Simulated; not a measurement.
# The vacancy V_Ce in CeO2 (Fm-3m) at charge 0, part 2 of 2

Wanted: the geometry of V_Ce at charge 0 in CeO2 (Fm-3m), and the states that it brings. We take a cell of 81 host atoms with 1 Ce taken out.

Plane-wave PAW DFT, PBEsol+U (5 eV); relaxation and single points of a defect supercell.

So far: Starting point; Relaxation, PBEsol+U (5 eV).

In doubt: a part-filled 4f shell, where there is one, can sit in one of many states (step 3), so energies may not be the lowest and differences between runs may mislead; derivatives with an open 4f shell can jump between states (step 3), which bears on forces and vibrations.

### 3. Single point on the relaxed structure

Level of this step: plane-wave PAW DFT, PBEsol+U; single point of a supercell; PAW set soft_1.

The energy is taken again at one point at (¼, ¼, ¼), on the same structure. This run also reports how far each state near the gap is spread, and the spin density at the nuclei.

The sampling is now one point at (¼, ¼, ¼).

q0_M4.semi/input.yaml reads:

```yaml
crystal:
  checkpoint: "../q0_M4.relax.run"
  host: checkpoint
basis:
  ecutwfc: 420
  xc_grid: 2
hamiltonian:
  xc: pbesol
  hubbard:
    sites: [{ species: Ce, l: f, u_eff: 5.0 }]
    projectors: ortho-atomic
  pseudopotentials: { kind: paw, paw: { folder: soft_1 }, xc_functional: pbe }
kpoints:
  mp_grid: { grid: [1, 1, 1], shift: [0.25, 0.25, 0.25] }
magnetization:
  spin_polarized: true
  initial_magnetization: 4
  spin_locking: { lock_magnetization: hard }
scf:
  occupations: { method: fermi_dirac, width: 0.01 }
  max_iter: 80
output:
  forces: true
  charged_corrections:
    epsilon: 6.59
    static_epsilon: 24.95
    defect_position: [0.666667, 0.333333, 0.666667]
  eigenvalues: true
  eigenstates: { localisation: true }
  populations: true
  efg: {}
  write_density: true
  write_potential: true
  volumetric_format: npy
checkpoint:
  read: "../q0_M4.relax.run"
  write: "../q0_M4.semi.run"
  compress: false
  write_wavefunctions: false
  write_every: 100000
```

Launch:

```bash
$ dft run input.yaml --threads 4 --pin off --max-ram 17899MiB --backend cpu --events-out ev --progress --plain --runs-dir out
```

Numbers of over 12 decimals in the logs are rounded to 6 here.

Output:

```text
[...]
crystal.checkpoint: the structure is that of <dir>, a `relax` run, at its step 5: its result, under pbesol at a charge of 0 e; 80 atoms read, 0 with a starting moment; crystal.structure_sha256 for this input is
band count auto-derived: 541, from the close of a first SCF at 400 (N_el = 636.0; filled up to band 320; 400 by the electrons, moments and atoms)
Ce: output.efg is read without spin–orbit coupling, which moves field gradients at and beside such atoms by some per cent and up to a factor of two; PAW files take it under magnetization.noncollinear and magnetization.spin_orbit
[...]
Crystal: 80 atoms, lattice volume = 1071.335 Å³
Basis set: ecut = 420 eV, 20875 PW (Γ), exchange–correlation on 160×160×160 points (8 copies of the dense FFT grid, shifted against one another)
Bands: 400, of which v1, the nominal top of the filled ones, is band 318 counted from 1 (317 counted from 0)
Symmetry: 1 space group operations
[...]
k-points: 1
[...]
Stability of the state it starts from, as read at its close in the collinear treatment: not read negative (Ritz values of 1 − χ₀K, real part plus size of imaginary part, from 1.1 to 1.1, by its mixing steps under no symmetry); [...]
Starting moments: Σ|m| = 4 μB on 80 of 80 sites; this step starts from the density that it was given
[...]
iter 1 solved again at ethr=7.38e-7 eV; its pass at ethr=3.10e-3 eV (dr2=4.69e-3 eV) is discarded
[...]
SCF iter   9: F=-198971.671248 eV  HF=-198971.671248 eV  |F-HF|=2.74e-8  |Δ(HF+E_count)|=   9.40e-9  Δρ=2.16e-6 (↑2.16e-6 ↓1.35e-6)  dr2=6.87e-8  dr2_m=1.57e-8  M=4.000 μB ∫|m|=4.810 μB  ethr=1.57e-11  ⟨swp⟩=14.0  Hψ=3799  notcnv=0
SCF 1, on 400 bands, converged in 9 iterations: F = -198971.671248 eV; the run's SCF on all bands comes behind
[...]
The result of the SCF on 400 bands, without a stress, told ahead of the SCF on all bands, whose result is the run's:
SCF converged after 9 iterations
[...]
Magnetization: 4.0000 μB (320.0000 up, 316.0000 down)
Absolute magnetization: 4.8241 μB (∫|ρ↑−ρ↓|, with the PAW one-centre terms)
[...]
Per-site moments (μB) at R_I (Å): [(0.00363927, 0.964965), (0.012690, 0.965473), (0.021635, 0.965943), [... 77 left out ...]
Free energy (F): -198971.671248 eV
[...]
Internal energy: -198971.671245 eV  (E = F + TS)
E sigma→0 (E₀):  -198971.671246 eV
Entropy (-TS):   -0.000003 eV (-0.000 meV/atom)
Fermi energy:    10.501450 (↑ 11.558957, ↓ 10.501443) eV
[...]
--- Forces (eV/Å), atoms counted from 1 ---
  atom   1  Ce     0.00570213     0.01038816     0.00720801
  atom   2  O     -0.00340492    -0.00067488    -0.00338305
  [... 4 atoms left out ...]
  atom   7  Ce    -0.00207869     0.00059898     0.00140798
  [... 25 atoms left out ...]
  atom  33  O     -0.00252987    -0.00135048    -0.00170818
  [... 2 atoms left out ...]
  atom  36  O     -0.00460069    -0.00645687    -0.00794588
  [... 5 atoms left out ...]
  atom  42  O     -0.00540824    -0.00923601    -0.00269701
  [... 1 atom left out ...]
  atom  44  O      0.00945971     0.00190326     0.00498340
  [... 15 atoms left out ...]
  atom  60  O     -0.00973685    -0.00355826    -0.00458437
  atom  61  Ce    -0.00145913    -0.01579471    -0.00051179
  atom  62  O      0.00533421     0.00862171     0.00273340
  [... 5 atoms left out ...]
  atom  68  O      0.00356419     0.00351569     0.00866483
  [... 1 atom left out ...]
  atom  70  O      0.00153390     0.00042199     0.00094782
  [... 10 atoms left out ...]
  max |Σ_I F_I| component: 4.05e-5 eV/Å
--- PAW observables at the nuclei: V_zz in 10²¹ V/m², potentials from the cell's mean, atoms counted from 1 ---
  [... 12 lines on atoms farther from the defect left out ...]
  atom   7  Ce V_zz =    -1.279019   η = 0.3058   by run symmetry: allowed
            electrostatic potential = -10133.703423 V   contact ρ = 2651162.219693 e/Å³   contact ρ_s (e/Å³): all electrons -0.212767, valence -0.414591
  [... 50 lines on atoms farther from the defect left out ...]
  atom  33  O  V_zz =    +6.312582   η = 0.0006   by run symmetry: allowed
[...]
atom  36  O  V_zz =    +6.390015   η = 0.0028   by run symmetry: allowed
[...]
atom  42  O  V_zz =    +6.379520   η = 0.0027   by run symmetry: allowed
[...]
atom  44  O  V_zz =    +6.352826   η = 0.0030   by run symmetry: allowed
[...]
atom  60  O  V_zz =    +6.407567   η = 0.0031   by run symmetry: allowed
[...]
atom  61  Ce V_zz =    -1.140391   η = 0.6482   by run symmetry: allowed
[...]
atom  62  O  V_zz =    +6.365780   η = 0.0032   by run symmetry: allowed
[...]
atom  68  O  V_zz =    +6.363280   η = 0.0033   by run symmetry: allowed
[...]
atom  70  O  V_zz =    +6.294695   η = 0.0007   by run symmetry: allowed
[...]
--- Band table (eV) ---
[...]
Bands: 541, of which v1, the nominal top of the filled ones, is band 318 counted from 1 (317 counted from 0)
[...]
SCF iter   4: F=-198971.671248 eV  HF=-198971.671248 eV  |F-HF|=5.30e-8  |Δ(HF+E_count)|=   1.61e-8  Δρ=1.55e-6 (↑7.04e-7 ↓1.55e-6)  dr2=6.09e-8  dr2_m=4.34e-9  M=4.000 μB ∫|m|=4.810 μB  ethr=1.24e-12  ⟨swp⟩=5.5  Hψ=5136  notcnv=0
SCF 2 converged in 4 iterations: F = -198971.671248 eV  dr2 = 6.09e-8
SCF converged after 13 iterations (9 of them on 400 bands)
[...]
Magnetization: 4.0000 μB (320.0000 up, 316.0000 down)
Absolute magnetization: 4.8240 μB (∫|ρ↑−ρ↓|, with the PAW one-centre terms)
[...]
Per-site moments (μB) at R_I (Å): [(0.0036531, 0.964965), (0.012681, 0.965473), (0.021637, 0.965943), [... 77 left out ...]
Free energy (F): -198971.671248 eV
[...]
Internal energy: -198971.671245 eV  (E = F + TS)
E sigma→0 (E₀):  -198971.671246 eV
Entropy (-TS):   -0.000003 eV (-0.000 meV/atom)
Fermi energy:    10.501446 (↑ 11.558949, ↓ 10.501438) eV
[...]
--- Forces (eV/Å), atoms counted from 1 ---
  atom   1  Ce     0.00570013     0.01034071     0.00722091
  atom   2  O     -0.00340657    -0.00067033    -0.00337784
  [... 4 atoms left out ...]
  atom   7  Ce    -0.00195365     0.00048085     0.00141914
  [... 25 atoms left out ...]
  atom  33  O     -0.00248974    -0.00138014    -0.00169968
  [... 2 atoms left out ...]
  atom  36  O     -0.00459069    -0.00651996    -0.00796220
  [... 5 atoms left out ...]
  atom  42  O     -0.00543653    -0.00925498    -0.00275882
  [... 1 atom left out ...]
  atom  44  O      0.00942533     0.00195376     0.00503787
  [... 15 atoms left out ...]
  atom  60  O     -0.00977492    -0.00356598    -0.00455275
  atom  61  Ce    -0.00140026    -0.01575186    -0.00042903
  atom  62  O      0.00533169     0.00864153     0.00269824
  [... 5 atoms left out ...]
  atom  68  O      0.00359586     0.00351091     0.00865284
  [... 1 atom left out ...]
  atom  70  O      0.00157756     0.00043127     0.00096028
  [... 10 atoms left out ...]
  max |Σ_I F_I| component: 1.78e-4 eV/Å
[...]
atom   7  Ce V_zz =    -1.278996   η = 0.3060   by run symmetry: allowed
[...]
atom  33  O  V_zz =    +6.312376   η = 0.0006   by run symmetry: allowed
[...]
atom  36  O  V_zz =    +6.390186   η = 0.0028   by run symmetry: allowed
[...]
atom  42  O  V_zz =    +6.379705   η = 0.0028   by run symmetry: allowed
[...]
atom  44  O  V_zz =    +6.353837   η = 0.0030   by run symmetry: allowed
[...]
atom  60  O  V_zz =    +6.407157   η = 0.0031   by run symmetry: allowed
[...]
atom  61  Ce V_zz =    -1.140374   η = 0.6483   by run symmetry: allowed
[...]
atom  62  O  V_zz =    +6.365441   η = 0.0032   by run symmetry: allowed
[...]
atom  68  O  V_zz =    +6.363694   η = 0.0033   by run symmetry: allowed
[...]
atom  70  O  V_zz =    +6.294233   η = 0.0007   by run symmetry: allowed
[...]
--- Band table (eV) ---
  [... further k-points left out ...]
Occupation matrices written to <dir>
--- Löwdin populations: 80 sites ---
  site symbol       q [e]    m [muB]
     0     Ce     11.0257     0.0015
     1      O      6.4583     0.0141
  [... 4 atoms left out ...]
     6     Ce     11.0130    -0.0369
  [... 25 atoms left out ...]
    32      O      6.3574     0.4020
  [... 2 atoms left out ...]
    35      O      6.3581     0.4083
  [... 5 atoms left out ...]
    41      O      6.3582     0.4077
  [... 1 atom left out ...]
    43      O      6.3583     0.4068
  [... 15 atoms left out ...]
    59      O      6.3580     0.4093
    60     Ce     11.0170    -0.0355
    61      O      6.3583     0.4075
  [... 5 atoms left out ...]
    67      O      6.3583     0.4074
  [... 1 atom left out ...]
    69      O      6.3575     0.4016
  [... 10 atoms left out ...]
  spilling = 0.002361 (of n_electrons = 636.000000)
```

Elapsed: 4.6 min, on 4 threads of Arm Neoverse V2, shared host; peak memory 5.4 GiB.

Under PBEsol+U (5 eV) at one point at (¼, ¼, ¼) the largest force component on this structure is 0.02 eV/Å.

From eigenstates.tsv, first k-point; energies on the run's zero. The participation number counts the atoms that a state is spread over, of 80; bands count from 0.

| spin | band | energy (eV) | occupation | participation | largest share on | share |
| --- | --- | --- | --- | --- | --- | --- |
| down | 310 | 10.245 | 1.00 | 60.9 | O38 | 0.02 |
| down | 311 | 10.282 | 1.00 | 43.5 | O42 | 0.06 |
| down | 312 | 10.282 | 1.00 | 43.5 | O33 | 0.05 |
| down | 313 | 10.341 | 1.00 | 31.0 | O70 | 0.09 |
| down | 314 | 10.380 | 1.00 | 52.6 | O62 | 0.04 |
| down | 315 | 10.380 | 1.00 | 52.6 | O68 | 0.04 |
| down | 316 | 10.623 | 0.00 | 14.8 | O42 | 0.14 |
| down | 317 | 10.623 | 0.00 | 14.8 | O44 | 0.15 |
| down | 318 | 10.639 | 0.00 | 14.8 | O33 | 0.16 |
| down | 319 | 10.703 | 0.00 | 12.7 | O70 | 0.11 |
| down | 320 | 12.784 | 0.00 | 25.5 | Ce28 | 0.05 |
| up | 314 | 10.169 | 1.00 | 35.0 | O30 | 0.05 |
| up | 315 | 10.178 | 1.00 | 50.9 | O44 | 0.04 |
| up | 316 | 10.178 | 1.00 | 50.9 | O42 | 0.03 |
| up | 317 | 10.307 | 1.00 | 60.3 | O20 | 0.03 |
| up | 318 | 10.313 | 1.00 | 60.6 | O39 | 0.03 |
| up | 319 | 10.313 | 1.00 | 60.6 | O15 | 0.02 |
| up | 320 | 12.797 | 0.00 | 26.1 | Ce28 | 0.05 |
| up | 321 | 12.819 | 0.00 | 23.9 | Ce46 | 0.06 |
| up | 322 | 12.832 | 0.00 | 18.2 | Ce46 | 0.08 |
| up | 323 | 12.837 | 0.00 | 20.3 | Ce28 | 0.07 |
| up | 324 | 12.840 | 0.00 | 18.0 | Ce19 | 0.10 |

Under PBEsol+U (5 eV) at one point at (¼, ¼, ¼), the highest filled state is spin down, spread over 53 of 80 atoms, and the lowest empty one, 0.24 eV above it, is spin down, spread over 15 of 80 atoms.

Valence electrons by atom (Löwdin), nearest atoms first, with the excess over far atoms of the same element, which can also hold differences between inequivalent host sites (the log counts sites from 0):

| atom | distance from the centre (Å) | electrons | excess |
| --- | --- | --- | --- |
| O60 | 2.44 | 6.358 | -0.103 |
| O62 | 2.44 | 6.358 | -0.103 |
| O33 | 2.44 | 6.357 | -0.104 |
| O68 | 2.44 | 6.358 | -0.103 |
| O70 | 2.45 | 6.358 | -0.104 |
| O36 | 2.45 | 6.358 | -0.103 |
| O42 | 2.45 | 6.358 | -0.103 |
| O44 | 2.45 | 6.358 | -0.103 |

The largest moments in the atoms' spheres: O60 0.38, O36 0.37, O42 0.37, O62 0.37, O68 0.37, O44 0.37 μB.

Isotropic hyperfine couplings from the contact spin densities (Fermi contact term with core polarisation, no dipolar part), the largest:

| atom | isotope | distance from the centre (Å) | contact spin density (e/Å³) | A (MHz) |
| --- | --- | --- | --- | --- |
| O60 | 17O | 2.44 | 0.260 | -5.8 |
| O62 | 17O | 2.44 | 0.259 | -5.8 |
| O68 | 17O | 2.44 | 0.259 | -5.8 |
| O42 | 17O | 2.45 | 0.258 | -5.8 |
| O44 | 17O | 2.45 | 0.258 | -5.8 |
| O36 | 17O | 2.45 | 0.258 | -5.8 |
| O33 | 17O | 2.44 | 0.255 | -5.7 |
| O70 | 17O | 2.45 | 0.255 | -5.7 |
| O3 | 17O | 5.90 | 0.0173 | -0.4 |
| O24 | 17O | 5.90 | 0.0173 | -0.4 |

Spin density in the ac plane at fractional y = 0.333, through the centre, with atoms of Ce within 0.45 Å of it.

Values in units of 1e-2 e/Å³, 13 rows by 16 columns, each cell a mean:
```
-0.2  0.0  0.0  0.2 -0.1 -0.9 -0.6 -0.2  0.3 -0.1 -0.7 -0.7 -0.1  0.1  0.1 -0.1
 0.0  0.0  0.0  0.4  0.2 -0.1 -0.2 -0.3  1.1  1.9 -0.1 -0.3 -0.1  0.1  0.4  0.1
 0.0  0.0  0.0  0.0  0.0  0.0  0.5  1.6  0.2  0.6  0.1  0.7  1.4  0.2 -0.1  0.0
-0.3  0.0  0.1  0.0 -0.3 -0.6 -0.2  1.1  0.6  0.0  0.0  0.2  1.3  0.2 -0.3 -0.6
-1.1 -0.1  0.0  0.0 -0.1 -1.3 -0.6 -0.3  0.2  0.2  0.0  0.0  0.1  0.3 -0.2 -0.8
-0.2 -0.1  0.0  0.1  0.0 -0.1 -0.1 -0.1  1.1  2.0  0.2  0.1  0.1  1.6  1.6  0.0
 0.0  0.2  0.1  0.0  0.0  0.0  0.2  0.1  0.1  0.3 -0.1  0.7  1.7  0.1  0.2  0.1
-0.2  0.2  0.3  0.0  0.0  0.0  0.1  0.4  0.0 -0.2 -0.5 -0.2  1.0  0.2 -0.3 -0.5
-1.3 -0.1  0.0  0.0 -0.1 -0.4 -0.1  0.0  0.0 -0.1 -1.3 -0.8 -0.1  0.0 -0.2 -1.0
-0.3  0.0  0.0  0.1  0.0 -0.1 -0.1  0.0  0.0  0.0 -0.1 -0.2 -0.1  0.1  0.3 -0.1
 0.0  0.0  0.0  0.1  0.0  0.0  0.1  0.0  0.0  0.1  0.0  0.0  0.0  0.1  0.3  0.1
 0.0  0.1  0.1  0.0  0.0  0.0  0.2  0.4  0.0 -0.1  0.0  0.0  0.1  0.0  0.0  0.0
-0.2  0.0  0.0  0.0 -0.3 -1.2 -0.2  0.0  0.0 -0.2 -1.0 -0.4  0.0  0.0  0.0 -0.2
```
Columns run along a (11.5 Å), rows up along c (11.5 Å). Atoms in or near the plane, at fractional coordinates: Ce at (0.00, 0.00), Ce at (0.00, 0.33), Ce at (0.00, 0.67), Ce at (0.33, 0.00), Ce at (0.33, 0.33), Ce at (0.33, 0.67), Ce at (0.67, 0.00), Ce at (0.67, 0.33).

Valence density in the ac plane at fractional y = 0.333, through the centre, with atoms of Ce within 0.45 Å of it. It is the smooth field of the valence electrons, not physical close to the nuclei.

Ten even steps from '0' (0.0 e/Å³) to '9' (2.2 e/Å³), each cell a mean:
```
99731111279996211114899941111259
67631122125775212221367741122124
12211123211222101221112211123211
01110012210011100011000111011210
01222101110012210000000122101111
21133111343212210000000012211344
84211112699731110000000001112589
89510002698984100000000000001499
99731111279996200000000000000259
67631122124775211110000000011124
12210123211122111221000000012211
01110012210011101121000000001211
01222101110012210011100111100111
21123111343112321124431122211344
85211112699731111148986311112589
89510002698983100137989721001499
99731111379996211114899941111259
67531122124775212221257641122113
12210123211122111332112211123211
01110012210011100121100111011210
01222101110012210011101122100111
21133111343112321123421123211244
85211112699731111147986211112589
89510002698983100137989620001499
```
Columns run along a (11.5 Å), rows up along c (11.5 Å). Atoms in or near the plane, at fractional coordinates: Ce at (0.00, 0.00), Ce at (0.00, 0.33), Ce at (0.00, 0.67), Ce at (0.33, 0.00), Ce at (0.33, 0.33), Ce at (0.33, 0.67), Ce at (0.67, 0.00), Ce at (0.67, 0.33).

Electrostatic potential energy in the ac plane at fractional y = 0.333, through the centre, with atoms of Ce within 0.45 Å of it. With pseudopotentials it is smooth inside the atoms' cores, unlike the true potential.

Values in eV, 13 rows by 16 columns, each cell a mean:
```
-27 -14  11  12  -4 -26 -22   5  13   3 -21 -27  -4  13   9 -13
  5   5  12  12  13   7   3  11  15  14  11   3   7  13  12  12
 12  12  13  11   6  10  13  14  18  18  18  16  13  13   8   6
-16   7  13   4 -22 -22   0  14  18  19  19  18  17  13  -6 -25
-31 -12  12  11 -14 -31 -23   7  17  18  19  19  18  16   5 -23
 -7  -3  11  12  10  -3  -7   7  13  16  18  19  18  17  13   7
 13  12  14  13  11  13  13  13  13  11  14  16  16  16  12  12
 -5  10  13   5 -14 -11   7  12  10 -10 -15   2  12  13  -3 -17
-30  -7  13   7 -21 -32 -18  10  12 -11 -31 -26   2  13  -1 -28
-18 -10  11  12   4 -15 -16   5  13   9  -9 -19  -2  13  11  -2
 12  11  14  13  13  12  10  12  14  13  13  11  11  14  12  13
  6  11  13   8  -3   2  11  12  11  -1  -2  10  12  13   3  -4
-26   0  14   5 -24 -29 -10  12  11 -16 -30 -18   8  13  -5 -29
```
Columns run along a (11.5 Å; values clipped at the 3rd and 97th percentile), rows up along c (11.5 Å). Atoms in or near the plane, at fractional coordinates: Ce at (0.00, 0.00), Ce at (0.00, 0.33), Ce at (0.00, 0.67), Ce at (0.33, 0.00), Ce at (0.33, 0.33), Ce at (0.33, 0.67), Ce at (0.67, 0.00), Ce at (0.67, 0.33).

### 4. What came out

| Item | Value |
| --- | --- |
| charge | 0 |
| total moment | 4.00 μB, locked in the input |
| energy gained in the first finished relaxation of this state as set up | 1.45 eV, from the randomly displaced start |
| largest displacement from the ideal sites | 0.10 Å |
| atoms nearest to the centre | O 2.44, O 2.44, O 2.44, O 2.44, O 2.45, O 2.45, O 2.45, O 2.45 Å |
| highest filled state at the first k-point | spin down, spread over 53 of 80 atoms |
| lowest empty state at the first k-point | 0.24 eV above it, spin down, spread over 15 of 80 atoms |
| largest moment in an atom's sphere | 0.38 μB on O60, 2.4 Å from the centre; 7 or more others come within a tenth of that |
| largest contact hyperfine coupling | -5.8 MHz (17O, O60) |

At charge 0 the cell relaxes by 1.45 eV from its start (a figure that depends in part on that start) in its first finished relaxation; after the last one (PBEsol+U (5 eV)) atoms stand up to 0.10 Å from the ideal sites; at the first k-point the highest filled state is spread over 53 of 80 atoms and the lowest empty one lies 0.24 eV above it. place-levels (PBEsol+U (5 eV)) holds charge 0 at 4 μB (lowest), 2 μB (0.15 eV over the lowest) and 0 μB (0.43 eV over the lowest), and puts (0/−1) at 0.29 eV (no change of the lowest state) above the valence top, with a gap of 2.29 eV. The energy fell by 1.451 eV from the randomly displaced start; against the sites as typed, O36 ends farthest off, by 0.10 Å, once the mean shift is taken out. What this leaves open: one k-point off the zone centre stands for the whole zone; gap and trapping depend on the U chosen (Ce f 5.0 eV); spin–orbit coupling, which can matter with heavy atoms, is left out.

[Logs are printed without paths, hosts, clocks, repeated set-up lines and the standing remarks that a program may print on its own settings, such as how far it seeks lower states.]

[Hosts, paths, dates, database ids (printed as entryN), source tags and the programs' standing remarks are cut or masked in the printed files.]

[A defect's name tells the site on which it was built; relaxed atoms can leave that site.]

[For some hosts the program warned that the k-mesh of the response run may be too coarse for force constants and the static dielectric constant; such warnings are not shown here.]
